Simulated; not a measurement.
## Trilayer GeS: surface electronic structure

Wanted: the bands by layer, the work function or ionisation potential, and valence spectra of trilayer GeS.

Calculated with an electronic-structure code; DFT, LDA, plane-wave PAW, default files, scalar-relativistic.

## 1. The structure

The cell holds 12 atoms: 6 Ge and 6 S. Its edges and angles: a = 3.646 Å, b = 4.299 Å, c = 28.162 Å, α = 90.0°, β = 90.0°, γ = 90.0°. It derives from GeS. How the cell was made: sheets cut from a layered crystal; 3 sheets. Regions: L1, 2 atoms (1 S and 1 Ge); L2, 2 atoms (1 Ge and 1 S); L3, 2 atoms (1 S and 1 Ge); mid, 2 atoms (1 S and 1 Ge); rest, 4 atoms (2 Ge and 2 S). Vacuum lies along c.

## 2. Layer-resolved bands, DOS and potential

The main run: bands along the zone's path, each state's share in the top and middle regions, the DOS and the planar potential.

File input.yaml:

```yaml
crystal:
  lattice:
    - [3.646, 0.0, 0.0]
    - [0.0, 4.299, 0.0]
    - [0.0, 0.0, 28.1620398]
  atoms:
    - { symbol: Ge, position: [0.75, 0.6255293598, 0.717695803] }
    - { symbol: S, position: [0.25, 0.9964443225, 0.708338288] }
    - { symbol: S, position: [0.75, 0.4991245668, 0.6355257172] }
    - { symbol: Ge, position: [0.25, 0.130359598, 0.6249606329] }
    - { symbol: Ge, position: [0.75, 0.8668132608, 0.5482379977] }
    - { symbol: S, position: [0.25, 0.507128892, 0.5353936293] }
    - { symbol: S, position: [0.75, 0.007128892, 0.4646063707] }
    - { symbol: Ge, position: [0.25, 0.3668132608, 0.4517620023] }
    - { symbol: Ge, position: [0.75, 0.630359598, 0.3750393671] }
    - { symbol: S, position: [0.25, 0.9991245668, 0.3644742828] }
    - { symbol: S, position: [0.75, 0.4964443225, 0.291661712] }
    - { symbol: Ge, position: [0.25, 0.1255293598, 0.282304197] }
kpoints:
  mp_grid: { grid: [8, 6, 1] }
scf:
  occupations: { method: fermi_dirac, width: 0.02 }
  n_extra_bands: 14
hamiltonian:
  xc: lda
  pseudopotentials: { kind: paw }
output:
  forces: true
  write_potential: true
  volumetric_format: []
  dos:
    projected: true
    de: 0.05
    e_range: [-30, 12]
    method: { smearing: { sigma: 0.12, scheme: gaussian } }
  eigenstates:
    kpoints:
      - [0.5, 0.0, 0.0]
      - [0.45, 0.0, 0.0]
      - [0.4, 0.0, 0.0]
      - [0.35, 0.0, 0.0]
      - [0.3, 0.0, 0.0]
      - [0.25, 0.0, 0.0]
      # [... 28 more points ...]
      - [0.5, 0.125, 0.0]
      - [0.5, 0.0625, 0.0]
    e_range: [-8.0, 6.0]
    unfold:
      supercell_matrix: [[1, 0, 0], [0, 1, 0], [0, 0, 1]]
      layers:
        axis: 3
        edges: [0.140269, 0.369757, 0.412546, 0.587454, 0.630242, 0.85973]
```

Command:

```bash
dft run input.yaml --threads 4 --pin off --max-ram 20480MiB --backend cpu --events-out ev --progress --plain --runs-dir out
```

Numbers of over 12 decimals in the logs are rounded to 6 here.

The program printed:

```text
scf.n_extra_bands = 14 over 60 filled bands (N_el = 120.0): the run solves 74 bands
Engine: dft, aarch64-unknown-linux-gnu
Pseudopotentials: kind: paw
Pseudopotential: Ge, paw, valence charge 14, recommended cutoff 420 eV (normal), Ge.paw
Pseudopotential: S, paw, valence charge 6, recommended cutoff 420 eV (normal), S.paw
Functional definition: SPW92
  exchange = slater_x
  correlation = pw_c
Crystal: 12 atoms, lattice volume = 441.416 Å³
Basis set: ecut = 420 eV, 8617 PW (Γ)
Bands: 74, of which v1, the nominal top of the filled ones, is band 60 counted from 1 (59 counted from 0)
Symmetry: 4 space group operations
Space group: Pmn21 (ITA 31), of the structure as read, at distance tolerance 7.6e-5 Å
k-points: 20 of 48 (time reversal used)
Non-local potential: Ge, projectors of the file, l = 0: 2, l = 1: 2, l = 2: 3, l = 3: 1
Non-local potential: S, projectors of the file, l = 0: 2, l = 1: 2, l = 2: 2
PAW form: soft (Blöchl's): semilocal exchange-correlation on the pseudo side does not see the compensation charge
PAW frozen core: Ge, regenerated for the run's functional, and the local potential with it (the file was generated under x = pbe(κ = 0.804, μ = 0.219515), c = pbe(β = 0.066725))
PAW frozen core: S, regenerated for the run's functional, and the local potential with it (the file was generated under x = pbe(κ = 0.804, μ = 0.219515), c = pbe(β = 0.066725))
PAW one-centre angular grid: Ge, 590 points (default); XC on 64 Gauss nodes
PAW one-centre angular grid: S, 110 points (default); XC on 64 Gauss nodes
Initial density: superposition of atomic densities (neutral atoms: chi_scale 0, normalization atom), corrected by the library's trained network
Initial wavefunctions: pseudopotential atomic-orbital guess
Functional: x = slater, c = lda
SCF iter   1: F=—  HF=-30514.556455 eV  |F-HF|=—  |Δ(HF+E_count)|=         —  Δρ=4.65e-3  dr2=1.45e-1  ethr=1.77e-3  ⟨swp⟩=7.0  Hψ=6088  notcnv=0  defer=13
preconditioner: auto → Resta (q_TF=auto, 2.196 Å⁻¹)  ε∞=2.1  [insulator: Δε(μ)=1.368 eV  Ē_g=18.470 eV  σ=0.020 eV  W_gap=1.00  n_scr=74 (ndim 8)  ℏωp=19.4 eV  f_vac=0.451  D(μ)=0.00/eV (n_scr^D=0)  ε∞_Penn≈2.1  vacuum switching on, ρ_ref=2.5e-2 e/Å³]
SCF iter   2: F=—  HF=-30514.522688 eV  |F-HF|=—  |Δ(HF+E_count)|=   3.38e-2  Δρ=2.18e-3  dr2=5.71e-2  ethr=1.21e-4  ⟨swp⟩=2.9  Hψ=2272  notcnv=0  defer=154
SCF iter   3: F=—  HF=-30514.523225 eV  |F-HF|=—  |Δ(HF+E_count)|=   5.38e-4  Δρ=1.40e-3  dr2=7.95e-2  ethr=4.76e-5  ⟨swp⟩=3.5  Hψ=1863  notcnv=0  defer=154
SCF iter   4: F=—  HF=-30514.515653 eV  |F-HF|=—  |Δ(HF+E_count)|=   7.57e-3  Δρ=7.13e-4  dr2=1.74e-3  ethr=4.76e-5  ⟨swp⟩=2.6  Hψ=1714  notcnv=0  defer=154
SCF iter   5: F=—  HF=-30514.515460 eV  |F-HF|=—  |Δ(HF+E_count)|=   1.94e-4  Δρ=1.73e-4  dr2=9.33e-5  ethr=1.45e-6  ⟨swp⟩=2.5  Hψ=2126  notcnv=0  defer=145
SCF iter   6: F=—  HF=-30514.515411 eV  |F-HF|=—  |Δ(HF+E_count)|=   4.91e-5  Δρ=4.02e-5  dr2=1.16e-5  ethr=7.77e-8  ⟨swp⟩=2.0  Hψ=1895  notcnv=0  defer=145
SCF iter   7: F=—  HF=-30514.515410 eV  |F-HF|=—  |Δ(HF+E_count)|=   5.98e-7  Δρ=1.71e-5  dr2=2.12e-6  ethr=9.67e-9  ⟨swp⟩=2.0  Hψ=1779  notcnv=0  defer=145
SCF iter   8: F=—  HF=-30514.515410 eV  |F-HF|=—  |Δ(HF+E_count)|=   1.96e-7  Δρ=4.84e-6  dr2=1.00e-7  ethr=1.77e-9  ⟨swp⟩=2.0  Hψ=1719  notcnv=0  defer=145
SCF iter   9: F=-30514.515410 eV  HF=-30514.515410 eV  |F-HF|=1.24e-9  |Δ(HF+E_count)|=   9.04e-9  Δρ=1.27e-6  dr2=5.14e-9  ethr=8.33e-11  ⟨swp⟩=16.6  Hψ=11694  notcnv=0
SCF 1 converged in 9 iterations: F = -30514.515410 eV  dr2 = 5.14e-9
  greatest PAW one-centre occupation: 0.999 electrons in one spin orbital (limit 2), on the Ge atom at site 4 (counted from 0), in its partial waves of l = 2
NSCF: frozen V_eff on 36 k-points
WARN: The output density's exchange-correlation potential varies sharply where the density is thin. Do not read a vacuum level from v_tot or v_xc, or from such a field of the output density. On a cell that repeats whose density bears no net charge and no dipole along the vacuum's axis use v_es (v_loc + v_h of the components); under efield.dipole_correction with no amplitude use v_es + v_field, which holds any externa [...]
SCF converged after 9 iterations
Free energy (F): -30514.515410 eV
Harris-Foulkes:  -30514.515410 eV  (|F-HF|=1.24e-9)
Internal energy: -30514.515410 eV  (E = F + TS)
E sigma→0 (E₀):  -30514.515410 eV
Fermi energy:    2.461157 eV
--- Per-component energies (eV) ---
  E_band       = -1598.599932
  E_kinetic    = 1307.318312
  E_local      = -108485.083489  (includes V_loc(G=0)·N_el)
  E_nonlocal   = 2683.989953
  E_hartree    = 52848.260119
  E_xc         = -1029.366616
  E_vxc        = -917.001421  (∫ρ·V_xc dr)
  E_paw        = -15033.461054  (= ΣΔE_a)
  E_vpaw       = -1884.347114  (= ΣTr[D̂ρ^β])
  E_aug_tail   = 0.001818  (compensation charges beyond the density's cutoff)
  E_ewald      = 37181.456406
  E_core_change = 12.369143  (= ΣΔE_core)
  E_smearing   = -0.000000  (= −TS)
  E_closure    = 0.000000  (closes the sum)
  Σ components = -30514.515410   (vs F -30514.515410, Δ=0.00e0)
--- Forces (eV/Å), atoms counted from 1 ---
  atom   1  Ge     0.00000000    -0.00056832     0.07170161
  atom   2  S      0.00000000    -0.00288181     0.10564552
  atom   3  S      0.00000000     0.01395536     0.05794026
  atom   4  Ge    -0.00000000    -0.00976165     0.03566383
  atom   5  Ge     0.00000000     0.01697488    -0.00022337
  atom   6  S     -0.00000000    -0.01770677     0.00778110
  atom   7  S     -0.00000000    -0.01770677    -0.00778110
  atom   8  Ge     0.00000000     0.01697488     0.00022337
  atom   9  Ge    -0.00000000    -0.00976165    -0.03566383
  atom  10  S      0.00000000     0.01395536    -0.05794026
  atom  11  S      0.00000000    -0.00288181    -0.10564552
  atom  12  Ge     0.00000000    -0.00056832    -0.07170161
  max |Σ_I F_I| component: 2.34e-5 eV/Å
--- Band table (eV; the first three rows and the last of 20) ---
  k-point 0: bands = [... 56 lower, 0.7147, 0.9254, 1.4864, 1.7281, 3.4282, 4.0535, 4.1966, 4.2653, ... 10 higher]
  k-point 1: bands = [... 56 lower, 0.7221, 0.9918, 1.3998, 1.6442, 3.5124, 4.0327, 4.2597, 4.3339, ... 10 higher]
  k-point 2: bands = [... 56 lower, 1.2935, 1.2998, 1.5278, 1.7051, 3.2266, 3.6169, 3.8813, 4.0081, ... 10 higher]
  k-point 19: bands = [... 56 lower, 0.5245, 0.5245, 0.6471, 0.6471, 4.8755, 4.8755, 4.9886, 4.9886, ... 10 higher]
```

It took 73 s on 4 threads of Arm Neoverse V1, shared host; peak memory 1.6 GiB.

In the SCF lines HF is the Harris–Foulkes energy and dr2 the Hartree energy of the density residual, in eV; the loop may stop once dr2 is under the threshold and the program's other checks hold. Hψ counts applications of the Hamiltonian.

Numbers from this step:

| Quantity | Value |
| --- | --- |
| free energy | -30514.5154 eV |
| Fermi energy | 2.461 eV |
| symmetry operations | 4 |
| gap on the k-mesh | 1.405 eV |
| zero of energy | valence-band maximum |
| share of occupied states in no projected shell | 0.0039 of the occupied states in the window |
| ionisation potential, upper face | 5.170 eV |
| upper vacuum level less the lowest empty level (Kohn–Sham affinity) | 3.908 eV |
| ionisation potential, lower face | 5.170 eV |
| gap on the path | 1.262 eV |

A(k,E), total over k along the path and E. Zero: valence-band maximum.

Ten even steps from '_' (0.08 eV⁻¹) to '@' (6.36 eV⁻¹), each cell a mean:
```
++++**++++##%%@@##**++******++++++**%%##%%****##++++++##@@%%********####++
####********++##@@##**##%%@@##**++******==++##----==++++++****++++--++**##
######****++++====**######%%%%%%%%%%##****##====--::....__..::====**==**##
@@@@%%**++====--::::------==++**++++++++**==....______________..====##@@@@
##****++==--::................----======::______________________..--++**##
............__________________..........____________________________......
____________........__________............________________________________
________..--====--------------==++======--::....__________________________
......--++++==------------==++**++****##@@%%++==--::............::::......
++++####==--------============----==++++--++##++==++++**++++++++==++++++++
%%%%**==----::::--======**##**++==++======----**========++========++####%%
##************##%%######**++**%%@@%%##==--====--================++++**####
%%%%%%##****++++==--------++**##%%@@@@@@++====++++==::......::::==++**##%%
##****++++++++++======++****####****##%%%%==--==++====......--==++++++**##
%%%%**++++++++**########**%%**====--::::##%%++====++======++==++++++##%%%%
++++**########******++**++--::::..::--====##**----++++########**####%%**++
::::----======------------::......::....::==##++++++##******########++::::
____..::::::::--==++**==--::::::..__________--**++++++%%%%%%****++::..____
________....::==**++====::....________________::++++====++++==--..________
__________..====--::::--==--..__________________..::::::......____________
________::----..________::::::::__________________________________________
______::--::______________..::::::..............__________________________
```
Columns: k along the path (Å⁻¹) from 0 to 3.18; rows upwards: E (eV) from -7.00 to 3.58.

A(k,E), top over k along the path and E. Zero: valence-band maximum.

Ten even steps from '_' (0.02 eV⁻¹) to '@' (1.87 eV⁻¹), each cell a mean:
```
==++++++++####@@**++======++++++++##@@%%##**++##++====**####++++****%%**==
****++****++==++%%##**##%%%%**++==========++**--::--========++++++--++****
##**##**++====----++********##******++++****----::....______..--==++--++##
%%%%##++====----::::::::::--==++==++++++==--..________________..--==**##%%
++++++==--::..................::::::----..________________________--==++++
..........______________________........____________________________......
______________________________..........__________________________________
________....::--::::::::::::::--====------::..____________________________
......--======----::::::----==++==++**##%%%%==--::....______..............
++**##**==--------------======----======--==##==--==============--==++++++
****++------::::::--====++**++==--====----::::++==----============++******
++++++++++++++**########**++**##@@%%##==::----::====------------====++++++
######**++++====------::--==++**%%%%%%@@++========--::........::--==++**##
++++++==================++++####++++**##@@--::==++==--......::==++++==++++
####**++++++++************%%++----::..::++@@==----++==========++==++**####
====++**********++++++++++::::::....::::--++**------++########++******++==
....::::----------------::::..__..........::++**++==++++**********++--....
______......::::--==++--::......____________::++++++++******++++--..______
__________..::--++==--==::..__________________..--------------::__________
__________..==--......::--::..____________________........________________
________..--..__________..::::..__________________________________________
______::--..______________....::....______________________________________
```
Columns: k along the path (Å⁻¹) from 0 to 3.18; rows upwards: E (eV) from -7.00 to 3.58.

A(k,E), middle over k along the path and E. Zero: valence-band maximum.

Ten even steps from '0' (0.03 eV⁻¹) to '9' (2.07 eV⁻¹), each cell a mean:
```
4554568977677544435685574447986666464
7645456796567875567744733566566354547
6555654457888889987557544211112536566
9998544422222466543465110000000144799
7765432111111113445631000000000014567
1111110000000001122110000000000000111
0000001111110011111110000000000000000
0000135443333344555532110000000000000
0113653333333446555698554311111222110
3356322234454343456646744566666544433
9974332224446765555444464334443345689
7776666787666578977534645444444456897
8887766654444787788743356421112356668
8766666655568766677853223442113544468
7764444567776655432386554335554346677
7677666555554332235568434656765676877
2343444323323211222236844696457779632
0013333345554322100001574347887773100
0000123565542210000000036556766410000
0000013543343220000000001342221000000
0000224110013212100000000000000000000
0002231000000211221112210000000000000
```
Columns: k along the path (Å⁻¹) from 0 to 3.18; rows upwards: E (eV) from -7.00 to 3.58.

Peaks of A(k,E) at the labelled points: for each region the eleven nearest the zero at most, each over 6 % of that point's highest, and the highest may be left out; weight and spread sum the levels within three half widths or 0.3 eV, so near peaks share levels. Peaks of the spectral function, the first 40 of 109 rows:

| point | weight on | E (eV) | A (1/eV) | weight near the peak | rms spread of levels (eV) |
| --- | --- | --- | --- | --- | --- |
| X | total | -3.44 | 6.084 | 8 | 0.423 |
| X | total | -2.84 | 5.324 | 6 | 0.34 |
| X | total | -2.52 | 5.585 | 6 | 0.274 |
| X | total | -2.2 | 5.325 | 6 | 0.325 |
| X | total | -1.72 | 5.226 | 8 | 0.393 |
| X | total | -1.32 | 5.902 | 6 | 0.242 |
| X | total | 1.68 | 7.837 | 6 | 0.129 |
| X | total | 2.46 | 5.462 | 6 | 0.332 |
| X | total | 2.7 | 5.524 | 6 | 0.272 |
| X | total | 3.06 | 4.803 | 6 | 0.383 |
| X | top | -4 | 0.867 | 1.024 | 0.229 |
| X | top | -3.5 | 1.675 | 1.491 | 0.256 |
| X | top | -2.82 | 1.203 | 1.373 | 0.349 |
| X | top | -2.5 | 1.417 | 1.583 | 0.271 |
| X | top | -2.2 | 1.54 | 1.398 | 0.266 |
| X | top | -1.18 | 1.785 | 1.457 | 0.206 |
| X | top | 1.7 | 1.885 | 1.51 | 0.135 |
| X | top | 2.44 | 1.544 | 1.723 | 0.33 |
| X | top | 2.68 | 1.438 | 1.546 | 0.27 |
| X | top | 3.06 | 1.156 | 1.615 | 0.399 |
| X | middle | -4.02 | 1.898 | 1.257 | 0.183 |
| X | middle | -3.36 | 1.918 | 1.865 | 0.276 |
| X | middle | -2.84 | 2.03 | 2.375 | 0.337 |
| X | middle | -2.54 | 1.951 | 1.94 | 0.252 |
| X | middle | -1.72 | 2.301 | 2.41 | 0.299 |
| X | middle | -1.38 | 1.948 | 2.03 | 0.205 |
| X | middle | 1.68 | 2.775 | 2.018 | 0.116 |
| X | middle | 2.44 | 1.505 | 1.483 | 0.326 |
| X | middle | 2.7 | 1.477 | 1.896 | 0.286 |
| X | middle | 3.08 | 1.83 | 1.72 | 0.319 |
| Γ | total | -3.96 | 3.816 | 4 | 0.276 |
| Γ | total | -3.22 | 5.834 | 5 | 0.213 |
| Γ | total | -1.96 | 5.416 | 5 | 0.224 |
| Γ | total | -0.98 | 3.236 | 3 | 0.3 |
| Γ | total | -0.22 | 2.829 | 2 | 0.121 |
| Γ | total | 1.68 | 2.247 | 1 | 0 |
| Γ | total | 2.48 | 5.565 | 5 | 0.242 |
| Γ | total | 3.08 | 4.527 | 6 | 0.398 |
| Γ | top | -4.96 | 1.192 | 0.943 | 0.134 |
| Γ | top | -3.98 | 1.085 | 1.114 | 0.292 |

The DOS has structure finer than the step of the table below, so its rows give means over 1 eV, whole bins alone (the curve runs from -26.3 to 3.28 eV). Peaks (eV: height): total -24.4: 211; S 3p -7.9: 2.37, -3.7: 5.28, -2.2: 7.01, -0.8: 5.22; Ge 4p -12.5: 1.48, -4.0: 2.45, -0.9: 2.16, 2.5: 5.77; Ge 4s -8.4: 3.16, -7.9: 3.86, -7.2: 1.55, -0.9: 1.72; S 3s -12.5: 7.82.

Table of DOS by E, zero at the valence-band maximum; means over each step; values in states/eV/cell:

| E (eV) | total | S 3p | Ge 4p | Ge 4s | S 3s | Ge 3d |
| --- | --- | --- | --- | --- | --- | --- |
| -25 | 9.48 | 0.00428 | 8.4e-4 | 1.2e-4 | 0.00322 | 9.47 |
| -24 | 50.5 | 0.0200 | 0.00423 | 5.6e-4 | 0.0129 | 50.5 |
| -23 | 0 | 0 | 0 | 0 | 0 | 0 |
| -22 | 0 | 0 | 0 | 0 | 0 | 0 |
| -21 | 0 | 0 | 0 | 0 | 0 | 0 |
| -20 | 0 | 0 | 0 | 0 | 0 | 0 |
| -19 | 0 | 0 | 0 | 0 | 0 | 0 |
| -18 | 0 | 0 | 0 | 0 | 0 | 0 |
| -17 | 0 | 0 | 0 | 0 | 0 | 0 |
| -16 | 0 | 0 | 0 | 0 | 0 | 0 |
| -15 | 0.399 | 0.00760 | 0.0443 | 0.112 | 0.234 | 0 |
| -14 | 3.08 | 0.0967 | 0.597 | 0.550 | 1.83 | 0.00188 |
| -13 | 6.16 | 0.140 | 1.02 | 0.542 | 4.43 | 0.00989 |
| -12 | 2.36 | 0.0230 | 0.321 | 0.0939 | 1.91 | 0.00491 |
| -11 | 0 | 0 | 0 | 0 | 0 | 0 |
| -10 | 8.2e-4 | 2.3e-4 | 9.4e-5 | 4.3e-4 | 7.0e-5 | 0 |
| -9 | 3.01 | 0.887 | 0.204 | 1.71 | 0.197 | 9.7e-4 |
| -8 | 5.31 | 1.65 | 0.325 | 2.89 | 0.423 | 0.00169 |
| -7 | 2.31 | 0.735 | 0.180 | 1.03 | 0.360 | 0.00110 |
| -6 | 1.47 | 0.511 | 0.267 | 0.473 | 0.212 | 6.1e-4 |
| -5 | 4.47 | 2.49 | 1.46 | 0.329 | 0.172 | 0.00239 |
| -4 | 7.24 | 4.53 | 2.19 | 0.302 | 0.159 | 0.00495 |
| -3 | 7.15 | 4.81 | 1.83 | 0.279 | 0.157 | 0.00494 |
| -2 | 7.71 | 5.30 | 1.67 | 0.529 | 0.105 | 0.00513 |
| -1 | 6.88 | 3.81 | 1.62 | 1.23 | 0.106 | 0.00232 |
| 0 | 2.43 | 1.40 | 0.359 | 0.600 | 0.0223 | 7.2e-4 |
| 1 | 0.358 | 0.0642 | 0.203 | 0.0314 | 0.0390 | 0 |
| 2 | 6.13 | 1.19 | 3.62 | 0.398 | 0.473 | 0.00113 |

(Part 1 of 2 ends here.)

[Logs are printed without paths, hosts, clocks, repeated set-up lines and the standing remarks that a program may print on its own settings, such as how far it seeks lower states.]

[Hosts, paths, dates, database ids (printed as entryN), source tags and the programs' standing remarks are cut or masked in the printed files.]

[Maps of the electrostatic potential energy from the program leave out the sawtooth potential of an applied field or a dipole correction, so their vacuum need not be flat; work functions include it.]
